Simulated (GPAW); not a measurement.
## How the form of the self-energy moves the gap of CdSe (Cadmoselite)

Wanted: the gap of CdSe (Cadmoselite) under several approximations, with cost.

Program: GPAW 26.7.0. Level of theory: LDA and many-body steps on it, plane waves. Results are calculated unless marked as measured.

The database entry behind the starting cell differs from later determinations by our own check (inner coordinate of an old entry), so it need not match the best structure at ambient conditions.

### Step 1. Starting point

It takes space group P6_3mc (No. 186, hexagonal). Conventional cell: a = 4.300 Å, b = 4.300 Å, c = 7.020 Å, α = 90.00°, β = 90.00°, γ = 120.00°. Nearest to Cd lie 4 Se at 2.61 to 2.70 Å. Se has 4 Cd at 2.61 to 2.70 Å nearest. Farther neighbours and most contacts between anions are not listed.

Structure file:

```xyz
4
Lattice="4.3000 0.0000 0.0000 -2.1500 3.7239 0.0000 0.0000 0.0000 7.0200" Properties=species:S:1:pos:R:3 pbc="T T T"
Cd    0.0000    2.4826    0.0000
Cd    2.1500    1.2413    3.5100
Se    0.0000    2.4826    2.7027
Se    2.1500    1.2413    6.2127
```

The cell and positions come from the Crystallography Open Database and are kept as given unless a step says otherwise.

### Step 2. Empty states on the mesh, 3×3×2 mesh, 366 bands

This step: GPAW 26.7.0; DFT, LDA, plane waves, PAW.

The sums over transitions need many empty states on a uniform mesh; this step solves for them.

Input file run.py:

```python
import json
import numpy as np
from gpaw.mpi import world
from gpaw import GPAW

calc = GPAW('gs.gpw').fixed_density(kpts={'size': (3, 3, 2), 'gamma': True},
    parallel={'domain': 1, 'band': 1},
    txt='nscf.txt')
calc.diagonalize_full_hamiltonian(nbands=366)
calc.write('full.gpw', mode='all')
res = {}
kpts = calc.get_ibz_k_points()
res['kpts'] = kpts
res['eigenvalues'] = [calc.get_eigenvalues(kpt=k) for k in range(len(kpts))]
res['n_electrons'] = calc.get_number_of_electrons()

if world.rank == 0:
    with open('result.json', 'w') as f:
        json.dump(res, f, default=lambda x: x.tolist())
```

Started as:

```bash
> mpirun -n 4 gpaw python run.py
```

Numbers of over 12 decimals in the logs are rounded to 6 here.

Log:

```text
Diagonalizing LCAO Hamiltonian
Converting LCAO to pw mode
convergence criteria:
- Maximum integral of absolute [eigenst]ate change: 4e-08 eV^2 / valence electron
maximum number of iterations: 100

SCF iterations
|iter     |     time |      energy | eigst |  dens |
|iter:   1|  |             | +0.48 |       |
|iter:   2|  |             | -1.13 |       |
|iter:   3|  |             | -2.13 |       |
[...]
|iter:   8|  |             | -6.30 |       |
|iter:   9|  |             | -7.21 |       |
|iter:  10|  |             | -7.82c|       |
SCF steps: 10
  __  _  _
 | _ |_)|_||  |
 |__||  | ||/\| - 26.7.0

Input parameters:
  mode=PW(ecut=450.000000),
  convergence={'density': 1e-06, 'bands': -3},
  gpts=array([24, 24, 35]),
  kpts=MonkhorstPack(size=(3, 3, 2), gamma=True),
  maxiter=100,
  nbands=26,
  occupations=Occupations(name='fermi-dirac', width=0.001, fixmagmom=False),
  parallel={'domain': 1, 'band': 1},
  xc=XC(name='LDA')
Matrix size: 2431x2431
# Writing to full.gpw (mode='all')
  [... matrices ...]

timing:  # [seconds]
  Total: 28.486  # ━━━━━━━━━━━━━━━━━━━━━━━━━━━━━━━━━━━━━━━━━━━━━━━━━━━━━━━━━━
```

Wall time 33 s (4 MPI ranks of Arm Neoverse V1, shared host); peak memory 2.2 GiB; 2.2 min of CPU time.

This step gave:

```yaml
gap: 0.4228 eV
k_of_the_valence_top: 0, 0, 0
k_of_the_conduction_bottom: 0, 0, 0
least_direct_gap: 0.4228 eV
k_points_computed: 6
lowest_point_of_the_top_converged_band_above_the_valence_top: 114.2405 eV
```

On this mesh the gap is 0.423 eV.

### Step 3. G0W0, Godby-Needs plasmon pole

Now the one-shot GW correction: screening in the RPA, then the self-energy of the levels asked for.

This step: G0W0 with a vertex from the rALDA kernel on LDA, plane waves, PAW.

Input file run.py:

```python
import json
import numpy as np
from gpaw.mpi import world
from gpaw.response.g0w0 import G0W0

gw = G0W0('full.gpw',
    filename='gw',
    kpts=[0],
    bands=(16, 20),
    ecut=125,
    nbands=356,
    integrate_gamma='WS',
    ppa=True,
    xc='rALDA',
    fxc_mode=None,
    fxc_modes=['GWP', 'GWS', 'GWG'],
    do_GW_too=True)
gw.calculate()
res = {mode: {k: v for k, v in r.items() if k != 'sigma_eskwn'}
       for mode, r in gw.all_results.items()}

if world.rank == 0:
    with open('result.json', 'w') as f:
        json.dump(res, f, default=lambda x: x.tolist())
```

Started as:

```bash
> mpirun -n 4 gpaw python run.py
```

Log:

```text
Using integrator: PointIntegrator
FrequencyGridDescriptor(from 0.000+0.000j to 0.000+27.211j eV, 2 points)
Nonperiodic BCs:  [False False False]
Using integrator: PointIntegrator
FrequencyGridDescriptor(from 0.000+0.000j to 0.000+27.211j eV, 2 points)
Nonperiodic BCs:  [False False False]
  ___  _ _ _
 |   || | | |
 | | || | | |
 |__ ||_____|
 |___|

BZ k-points: Symmetries present (total): 6

  [... matrices ...]
18 k-points: 3 x 3 x 2 Monkhorst-Pack grid + [0.000000,0.000000,1/4]
6 k-points in the irreducible part of the Brillouin zone
       k-points in crystal coordinates                weights
   0:     0.00000000    0.00000000    0.00000000          1/18
   1:     0.00000000    0.00000000    0.50000000          1/18
   2:     0.33333333    0.00000000    0.00000000          6/18
   3:     0.33333333    0.00000000    0.50000000          6/18
   4:     0.33333333    0.33333333    0.00000000          2/18
   5:     0.33333333    0.33333333    0.50000000          2/18

Distributing spins, k-points and bands (1 x 1 x 4) over 4 processes
Number of blocks: 1

Quasi particle states:
k-points (IBZ indices): [0]
Band range: (16, 20)
  [... matrices ...]
Computational parameters:
Plane wave cut-off: 125 eV
Number of bands: 356
Coulomb cutoff: None
Broadening: 0.1 eV

fxc modes: GW, GWG, GWP, GWS
Kernel: rALDA
Using Godby-Needs plasmon-pole approximation:
  Fitting energy: i*E0, E0 = 1.000 Hartree
Summing all q:

Calculating screened Coulomb potential
No Coulomb truncation
FrequencyGridDescriptor(from 0.000+0.000j to 0.000+27.211j eV, 2 points)
Removing empty qpoint cache files...

Calculating chi0 body with:
    Ground state adapter containing:
    Number of spins: 1
    Number of kpoints: 18
    Number of irreducible kpoints: 6
    Number of completely occupied states: 18
    Number of partially occupied states: 18
    Occupied states memory: 5.537109375 M / cpu

    Linear response parametrization:
    q_c: [0.0, 0.0, 0.0]
    Number of frequency points: 2
    Planewave cutoff: 125.0
    Number of bands: 356
    Number of planewaves: 361
    Broadening (eta): 1e-06
    comm.size: 4
    kncomm.size: 4
    blockcomm.size: 1

    Memory estimate of potentially large arrays:
        chi0_wGG: 3.977081 M / cpu
Integrating chi0 body.

Symmetries of q_c:
    Direct symmetries (Uq -> q): 6
    Indirect symmetries (TUq -> q): 6
In total 12 allowed symmetries.

  [... matrices ...]
6 groups of equivalent kpoints. 66.666667% reduction.

Integral kind: response function
Integrating chi0 head and wings.

Symmetries of q_c:
    Direct symmetries (Uq -> q): 6
    Indirect symmetries (TUq -> q): 6
In total 12 allowed symmetries.

  [... matrices ...]
6 groups of equivalent kpoints. 66.666667% reduction.

Integral kind: response function wings
Calculating rALDA kernel at 125.0 eV cutoff
q point 0 complete
q point 1 complete
q point 2 complete
q point 3 complete
q point 4 complete
q point 5 complete

Calculating chi0 body with:
    Ground state adapter containing:
    Number of spins: 1
    Number of kpoints: 18
    Number of irreducible kpoints: 6
[... the further q-points ...]

Results:
f:      Occupation numbers
eps:     KS-eigenvalues [eV]
vxc:     KS vxc [eV]
exx:     Exact exchange [eV]
sigma:   Self-energies [eV]
dsigma:  Self-energy derivatives
Z:       Renormalization factors
qp:      QP-energies [eV]

k-point 0 (0): (0.000, 0.000, 0.000)                GWP
band       f     eps     vxc     exx   sigma  dsigma       Z      qp
                                                                  GWP
  16   1.000   3.318 -17.911 -20.309   1.947  -0.287   0.777   2.967
  17   1.000   3.318 -17.911 -20.309   1.947  -0.287   0.777   2.967
  18   0.000   3.741 -13.595  -9.392  -3.612  -0.255   0.797   4.212
  19   0.000   5.208 -13.016  -8.331  -4.079  -0.257   0.796   5.690
                                                                  GWS
  16   1.000   3.318 -17.911 -20.309   2.332  -0.253   0.798   3.265
  17   1.000   3.318 -17.911 -20.309   2.332  -0.253   0.798   3.265
[...]
GWG
[...]
GW
[...]
17   1.000   3.318 -17.911 -20.309   1.979  -0.274   0.785   2.989
  18   0.000   3.741 -13.595  -9.392  -3.499  -0.243   0.804   4.307
  19   0.000   5.208 -13.016  -8.331  -3.946  -0.245   0.803   5.801
```

Run time: 12 min. Hardware: 4 MPI ranks; peak memory 10 GiB; 46 min of CPU time.

This step gave:

```yaml
gap_with_the_vertex_in_the_polarisability: 1.245 eV
gap_with_the_vertex_in_the_self_energy: 1.447 eV
gap_with_the_vertex_in_both: 1.382 eV
g0w0_gap_on_the_points_computed: 1.319 eV
least_direct_g0w0_gap_on_the_computed_points: 1.319 eV
z_at_the_valence_top: 0.7850
z_at_the_conduction_bottom: 0.8043
starting_gap_on_the_mesh: 0.4228 eV
k_of_the_valence_top: 0, 0, 0
k_of_the_conduction_bottom: 0, 0, 0
```

The gap on the mesh goes from 0.42 eV to 1.32 eV, a correction of +0.90 eV.

### Step 4. G0W0 with rALDA vertex

run.py, as its differences from that of step 3:

```diff
@@ -9,4 +9,4 @@
     bands=(16, 20),
-    ecut=125,
-    nbands=356,
+    ecut=75,
+    nbands=165,
     integrate_gamma='WS',
@@ -14,5 +14,3 @@
     xc='rALDA',
-    fxc_mode=None,
-    fxc_modes=['GWP', 'GWS', 'GWG'],
-    do_GW_too=True)
+    fxc_mode='GWG')
 gw.calculate()
```

Started as:

```bash
> mpirun -n 4 gpaw python run.py
```

Log:

```text
Using integrator: PointIntegrator
FrequencyGridDescriptor(from 0.000+0.000j to 0.000+27.211j eV, 2 points)
Nonperiodic BCs:  [False False False]
Using integrator: PointIntegrator
FrequencyGridDescriptor(from 0.000+0.000j to 0.000+27.211j eV, 2 points)
Nonperiodic BCs:  [False False False]
  ___  _ _ _
 |   || | | |
 | | || | | |
 |__ ||_____|
 |___|

BZ k-points: Symmetries present (total): 6

  [... matrices ...]
18 k-points: 3 x 3 x 2 Monkhorst-Pack grid + [0.000000,0.000000,1/4]
6 k-points in the irreducible part of the Brillouin zone
       k-points in crystal coordinates                weights
   0:     0.00000000    0.00000000    0.00000000          1/18
   1:     0.00000000    0.00000000    0.50000000          1/18
   2:     0.33333333    0.00000000    0.00000000          6/18
   3:     0.33333333    0.00000000    0.50000000          6/18
   4:     0.33333333    0.33333333    0.00000000          2/18
   5:     0.33333333    0.33333333    0.50000000          2/18

Distributing spins, k-points and bands (1 x 1 x 4) over 4 processes
Number of blocks: 1

Quasi particle states:
k-points (IBZ indices): [0]
Band range: (16, 20)
  [... matrices ...]
Computational parameters:
Plane wave cut-off: 75 eV
Number of bands: 165
Coulomb cutoff: None
Broadening: 0.1 eV

fxc modes: GWG
Kernel: rALDA
Using Godby-Needs plasmon-pole approximation:
  Fitting energy: i*E0, E0 = 1.000 Hartree
Summing all q:

Calculating screened Coulomb potential
No Coulomb truncation
FrequencyGridDescriptor(from 0.000+0.000j to 0.000+27.211j eV, 2 points)
Removing empty qpoint cache files...

Calculating chi0 body with:
    Ground state adapter containing:
    Number of spins: 1
    Number of kpoints: 18
    Number of irreducible kpoints: 6
    Number of completely occupied states: 18
    Number of partially occupied states: 18
    Occupied states memory: 5.537109375 M / cpu

    Linear response parametrization:
    q_c: [0.0, 0.0, 0.0]
    Number of frequency points: 2
    Planewave cutoff: 75.0
    Number of bands: 165
    Number of planewaves: 147
    Broadening (eta): 1e-06
    comm.size: 4
    kncomm.size: 4
    blockcomm.size: 1

    Memory estimate of potentially large arrays:
        chi0_wGG: 0.659454 M / cpu
Integrating chi0 body.

Symmetries of q_c:
    Direct symmetries (Uq -> q): 6
    Indirect symmetries (TUq -> q): 6
In total 12 allowed symmetries.

  [... matrices ...]
6 groups of equivalent kpoints. 66.666667% reduction.

Integral kind: response function
Integrating chi0 head and wings.

Symmetries of q_c:
    Direct symmetries (Uq -> q): 6
    Indirect symmetries (TUq -> q): 6
In total 12 allowed symmetries.

  [... matrices ...]
6 groups of equivalent kpoints. 66.666667% reduction.

Integral kind: response function wings
Calculating rALDA kernel at 75.0 eV cutoff
q point 0 complete
q point 1 complete
q point 2 complete
q point 3 complete
q point 4 complete
q point 5 complete

Calculating chi0 body with:
    Ground state adapter containing:
    Number of spins: 1
    Number of kpoints: 18
    Number of irreducible kpoints: 6
[... the further q-points ...]

Results:
f:      Occupation numbers
eps:     KS-eigenvalues [eV]
vxc:     KS vxc [eV]
exx:     Exact exchange [eV]
sigma:   Self-energies [eV]
dsigma:  Self-energy derivatives
Z:       Renormalization factors
qp:      QP-energies [eV]

k-point 0 (0): (0.000, 0.000, 0.000)                GWG
band       f     eps     vxc     exx   sigma  dsigma       Z      qp
                                                                  GWG
  16   1.000   3.318 -17.911 -20.309   2.470  -0.261   0.793   3.375
  17   1.000   3.318 -17.911 -20.309   2.470  -0.261   0.793   3.375
  18   0.000   3.741 -13.595  -9.392  -2.992  -0.228   0.814   4.727
  19   0.000   5.208 -13.016  -8.331  -3.407  -0.229   0.813   6.247
```

Wall time 2.5 min (4 MPI ranks); peak memory 4.9 GiB; 10 min of CPU time.

Numbers from this step:

```yaml
quasiparticle_gap_on_the_points_computed: 1.352 eV
least_direct_quasiparticle_gap_on_the_computed_points: 1.352 eV
z_at_the_valence_top: 0.7931
z_at_the_conduction_bottom: 0.8143
starting_gap_on_the_mesh: 0.4228 eV
k_of_the_valence_top: 0, 0, 0
k_of_the_conduction_bottom: 0, 0, 0
```

Against G0W0 in GPAW (3×3×2 mesh, 356 bands, screening to 125 eV, Godby-Needs plasmon pole), the gap moves by +0.033 eV.

### Step 5. Side by side

Times are wall times on 4 MPI ranks of Arm Neoverse V1, shared host, good to a factor of about two.

| run | mesh | bands | screening cutoff (eV) | DFT gap (eV) | gap on the mesh (eV) | direct (eV) | time |
| --- | --- | --- | --- | --- | --- | --- | --- |
| G0W0, Godby-Needs plasmon pole | 3×3×2 | 356 | 125 | 0.423 | 1.319 | 1.319 | 12 min |
| G0W0 with rALDA vertex | 3×3×2 | 165 | 75 | 0.423 | 1.352 | 1.352 | 2.5 min |

### Step 6. Outcome

- G0W0, Godby-Needs plasmon pole: 1.319 eV
- G0W0 with rALDA vertex: 1.352 eV
- known limits: not at the basis limit; no spin-orbit coupling; coarse k mesh

**Reading.** G0W0 with rALDA vertex: +0.033 eV against G0W0, Godby-Needs plasmon pole, at other bands or cutoff, so not like for like. With the rALDA kernel as a vertex the gap is 1.24 eV (in the polarisability), 1.45 eV (in the self-energy) and 1.38 eV (in both), against 1.32 eV without. Bands and cutoff are finite, so the gap is not at the basis limit. The miss can reach some tenths of an eV and take either sign; the mesh is an error of its own. These stock PAW sets were not made for GW; the filled d or f shell of Se lies in the frozen core, which bears on start and correction. In the G0W0 runs levels were corrected at 1 k point alone, so a gap called «on the mesh» is the least over those, and an edge elsewhere would be missed. The 3×3×2 mesh is coarse for this cell, which bears on the long-range parts of exchange and screening. The many-body steps are scalar-relativistic: spin-orbit coupling is not in them.

[Paths, hosts, dates, memory and timing lines, banners, echoed tables and standing remarks are left out of the program output.]

[Logs are printed without paths, hosts, clocks, repeated set-up lines and the standing remarks that a program may print on its own settings, such as how far it seeks lower states.]

[Runs of the session that timed out or met a known fault of the program may be left out.]

[Hosts, paths, dates, database ids (printed as entryN), source tags and the programs' standing remarks are cut or masked in the printed files.]
